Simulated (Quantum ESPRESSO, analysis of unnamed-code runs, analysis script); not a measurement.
# Calculated records

## AlN (P6_3mc):C_N, transition levels from a 144-atom cell (Quantum ESPRESSO)

The cell holds 144 atoms: 72 Al, 71 N and 1 C. Cell: a = 10.791 Å, b = 10.791 Å, c = 14.967 Å, α = 90.0°, β = 90.0°, γ = 120.0°. It derives from AlN (space group P6_3mc). Nearest the centre at fractional (0.333, 0.500, 0.460): C60 at 0.08 Å, Al42 at 1.94 Å, Al15 at 1.96 Å, Al121 at 1.96 Å, Al50 at 1.96 Å, Al54 at 3.05 Å, N115 at 3.08 Å, N9 at 3.08 Å.

| Quantity | Value |
| --- | --- |
| method | Quantum ESPRESSO plane-wave DFT, PBEsol, GBRV 1.5 PBEsol potentials; relaxation of all atoms of a defect supercell (and 2 further levels or steps) |
| program | Quantum ESPRESSO 7.5 and analysis script |
| settings of one run | k points one point (1/4, 1/4, 1/4), cutoff 544.228 eV, 292 bands, valence Al: 3.0, N: 5.0, C: 4.0 e, potential kinds Al: us, N: us, C: us, pp set GBRV 1.5 PBEsol, ecut scale 0.9, cell from relaxed with Quantum ESPRESSO at this level in an earlier run |
| cost | 3 runs, 88 min in all on 4 MPI ranks of Arm Neoverse V1, shared host (the runs of this entry) |
| notes | The program’s warnings: the system is metallic, specify occupations. Of the steps between neighbouring charges, (+1/0) (-0.11 eV) lies outside the gap. Where such a step puts a carrier into a host band, it costs more at these k-points than at the band edge (no band-filling term is applied), and its value means little; where the carrier stays bound, the too small gap or a large relaxation puts the step outside. At charge +1 filled and empty levels lie within 0.3 eV and only the state without spin was run, so a spin-aligned state could be lower. Keep in mind: one k-point off the zone centre stands for the whole zone; the host was not tested for a distortion of lower energy; PBEsol makes the gap too small and tends to spread out bound carriers. |
| gap of the host | 4.08 eV |
| level (0/minus 1) | 0.89 eV above the valence top |
| formation energy at charge 0, Fermi level at the valence top, the exchanged atoms from their elements | 5.13 eV |
| formation energy at charge minus 1, Fermi level at the valence top, the exchanged atoms from their elements | 6.02 eV |

With Quantum ESPRESSO, C_N has (0/−1) at 0.89 eV above the valence top, in a gap of 4.08 eV (charges −1 to +1 were run). The largest correction, 0.202 eV at charge −1, is 0.200 eV from the point charge and 0.002 eV from the shift.

[Hosts, paths, dates, database ids (printed as entryN), source tags and the programs' standing remarks are cut or masked in the printed files.]
